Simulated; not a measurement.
# Predicting a coupling of CrBiO3 from a short series in U

How does one exchange coupling of CrBiO3 follow the Hubbard U? One row of the series is withheld as a test of the fit.

Calculated with an electronic-structure code; PBEsol with U = 3.5 eV on Cr d; plane-wave spin-polarised DFT, collinear, default PAW files, exchange couplings from one run's states.

In doubt: couplings from runs with rigid moments are approximate, which bears on exchange couplings and what follows from them; warnings of the run leave room for a lower electronic state (in some of the runs), so energies may not be the lowest and differences between runs may mislead.

**1. Starting point**

Symmetry: C2/c, No. 15, monoclinic system. The conventional cell has a = 9.462 Å, b = 5.478 Å, c = 9.584 Å, α = 90.00°, β = 108.57°, γ = 90.00°. Cr has 6 O at 1.98 to 1.99 Å nearest. Nearest to Cr lie 6 O at 1.98 to 2.01 Å. Bi has 6 O at 2.25 to 2.78 Å nearest. Nearest to O lie 2 Cr at 1.99 to 2.00 Å and 2 Bi at 2.32 to 2.44 Å. Nearest to O lie 2 Cr at 1.98 to 2.01 Å and 2 Bi at 2.25 to 2.78 Å. Nearest to O lie 2 Cr at 1.98 Å and 2 Bi at 2.25 to 2.66 Å. Farther neighbours and most contacts between anions are not listed.

**2. The reference run**

File input.yaml:

```yaml
crystal:
  lattice:
    - [4.731, -2.73905, 0.0]
    - [4.731, 2.73905, 0.0]
    - [-3.0516731943, 0.0, 9.08464435]
  atoms:
    - { symbol: Cr, position: [0.7588, 0.2412, 0.75], spin: 2.4 }
    - { symbol: Cr, position: [0.2412, 0.7588, 0.25], spin: 2.4 }
    - { symbol: Cr, position: [0.0, 0.5, 0.5], spin: -2.4 }
    - { symbol: Cr, position: [0.5, 0.0, 0.0], spin: -2.4 }
    - { symbol: Bi, position: [0.92036, 0.34636, 0.13107] }
    - { symbol: Bi, position: [0.65364, 0.07964, 0.36893] }
    - { symbol: Bi, position: [0.07964, 0.65364, 0.86893] }
    - { symbol: Bi, position: [0.34636, 0.92036, 0.63107] }
    - { symbol: O, position: [0.8858, 0.2876, 0.5874] }
    - { symbol: O, position: [0.7124, 0.1142, 0.9126] }
    - { symbol: O, position: [0.1142, 0.7124, 0.4126] }
    - { symbol: O, position: [0.2876, 0.8858, 0.0874] }
    - { symbol: O, position: [0.6269, 0.6805, 0.3648] }
    - { symbol: O, position: [0.3195, 0.3731, 0.1352] }
    - { symbol: O, position: [0.3731, 0.3195, 0.6352] }
    - { symbol: O, position: [0.6805, 0.6269, 0.8648] }
    - { symbol: O, position: [0.8353, 0.8787, 0.1581] }
    - { symbol: O, position: [0.1213, 0.1647, 0.3419] }
    - { symbol: O, position: [0.1647, 0.1213, 0.8419] }
    - { symbol: O, position: [0.8787, 0.8353, 0.6581] }
magnetization:
  spin_polarized: true
kpoints:
  mp_grid: { grid: [6, 6, 4] }
  band_path:
    path:
      - [0.0, 0.0, 0.0]
      - [-0.3432537848, 0.3432537848, 0.0]
      - [-0.6567462152, -0.3432537848, 0.0]
      - [-0.5, -0.5, 0.0]
      - [0.0, 0.0, 0.0]
      - [-0.5, -0.5, 0.5]
      - [-0.6860645391, -0.3139354609, 0.5]
    npoints: 11
hamiltonian:
  xc: pbesol
  hubbard:
    sites: [{ species: Cr, l: d, u_eff: 3.5, starting_ns: occupation_matrices }]
    projectors: ortho-atomic
scf:
  occupations: { method: fermi_dirac, width: 0.02 }
  lower_state_search: "off"
output:
  write_bands: true
  eigenstates:
    nscf_kmesh: { grid: [6, 6, 4] }
    top_band: c141
    exchange_couplings: { magnetic: [{ species: Cr }], moments: rigid }
checkpoint:
  read: ground.run
```

Launch:

```console
$ dft run input.yaml --threads 16 --pin off --max-ram 30720MiB --backend cpu --events-out ev --progress --plain --runs-dir out
```

Numbers of over 12 decimals in the logs are rounded to 6 here.

Log:

```text
[...]
k-point 1 ↑: bands = [... 90 lower, 11.1692, 11.2013, 11.3682, 11.7009, 14.7488, 14.8010, 15.0744, 15.2239, ... 21 higher]
  k-point 2 ↑: bands = [... 90 lower, 11.2643, 11.2643, 11.4212, 11.4212, 15.0167, 15.0167, 15.0965, 15.0965, ... 21 higher]
  k-point 46 ↓: bands = [... 90 lower, 11.4195, 11.4195, 11.8609, 11.8609, 14.4744, 14.4744, 14.9839, 14.9839, ... 21 higher]
Occupation matrices written to <dir>
[key lines of the parts left out:]
SCF converged after 12 iterations
Magnetization: 0.0000 μB (94.0000 up, 94.0000 down)
Free energy (F): -69088.142213 eV
Fermi energy:    12.947966 eV
```

Run time: 93 s. Hardware: 16 threads of Arm Neoverse V1, shared host; peak memory 6.3 GiB; 24 min of CPU time.

The state is antiferromagnetic, the couplings are taken by the formula for rigid moments, and E = −Σ J_ij e_i·e_j over ordered pairs of unit vectors. The series follows the Cr–Cr pairs at 3.94 Å that are the strongest in this run. The other runs read the same saved state with another U_eff and converge it again.

**3. The series**

| U (eV) | J (meV) | mean-field temperature (K) | largest moment (μB) | cheapest rotation on the mesh | gap |
| --- | --- | --- | --- | --- | --- |
| 0 | -7.773 | 201 | 2.26 | negative | open |
| 2.1 | ? | ? | ? | ? | ? |
| 3.5 | -4.313 | 111 | 2.41 | negative | open |
| 4.9 | -3.64 | 93.7 | 2.45 | negative | open |

The cheapest rotation is the lowest energy of a small turn of the moments; a negative one marks a state that is not the lowest by its couplings. Wanted: J at U = 2.1 eV.

**4. The fit**

As a first guess: antiferromagnetic exchange by virtual hops, direct or through an anion, goes as t²/(U + Δ) in its simplest form, with a hopping t and an offset Δ that U does not change. Then 1/|J| is a straight line in U: 1/|J| = a + b U.

| x = U | y = 1/\|J\| | x − x̄ | y − ȳ | fit |
| --- | --- | --- | --- | --- |
| 0 | 0.1287 | -2.80 | -0.0831 | 0.1284 |
| 3.5 | 0.2319 | 0.700 | 0.0201 | 0.2326 |
| 4.9 | 0.2747 | 2.1 | 0.0630 | 0.2742 |

With x̄ = 2.800 and ȳ = 0.2117, least squares gives b = Σ(x − x̄)(y − ȳ)/Σ(x − x̄)² = 0.02975 and a = ȳ − b x̄ = 0.1284. At x = 2.1 the line gives y = 0.1909, so J = -5.24 meV.

**5. What came out**

```yaml
j_predicted_by_the_fit: -5.24 meV
j_of_the_withheld_run: -5.33 meV
mean_field_temperature_of_the_withheld_run: 136 K
largest_moment_of_the_withheld_run: 2.36 μB
its_cheapest_rotation_and_gap: negative, open
```

What this shows: The fit predicts -5.24 meV, and the withheld run gave -5.33 meV: a miss of 1.7 %. The line holds the rows used within 1 % of J. No offset Δ is read from this fit. In 4 of the 4 runs the program gave no Tyablikov temperature (state not lowest). In every row the state is not the lowest by its own couplings, so another order may lie lower. Where the cheapest rotation is negative the state is not the lowest by its own couplings, or nearly so, and the mean-field temperature can be that of another order; the fit is made on J alone. At constrained moments the reference run gives -4.28 meV for these pairs.

To bear in mind: Couplings at rigid moments can miss size and sign. Temperatures are mean-field values for classical spins, which lie above the model's own transition. Against total energies, these couplings put the other orders at 14 meV («ferri +++−», self-consistent 12), 14 meV («ferri +−++», self-consistent 13), 14 meV («antiferro +−+−», self-consistent 13) and 28 meV («ferro ++++», self-consistent 24) a magnetic atom above «antiferro ++−−» (free energies at a smearing of 0.02 eV; pairs out to 11.6 Å, the last 1 Å of which moves the sums by up to 0.0033 meV; q in fractions of the reciprocal vectors of the smallest cell). The cell is a database entry; whether it is the phase that this substance takes at low temperature was not checked, so the results belong to this structure alone. Left out of this account: 1 Monte Carlo run that failed a check (kept pairs that miss the full mean field or do not join the spins in all directions, a cold end out of equilibrium, or a doubtful anisotropy). The program's own search for lower states was off in the run that this rests on.

[Logs and program files are shortened in this print: banners, set-up blocks, solver, clock and traceback lines can be left out without a mark of their own.]

[Logs are printed without paths, hosts, clocks, repeated set-up lines and the standing remarks that a program may print on its own settings, such as how far it seeks lower states.]

[Hosts, paths, dates, database ids (printed as entryN), source tags and the programs' standing remarks are cut or masked in the printed files.]

[Where a cell is said to come from a database of computed structures, the database is the Materials Project.]
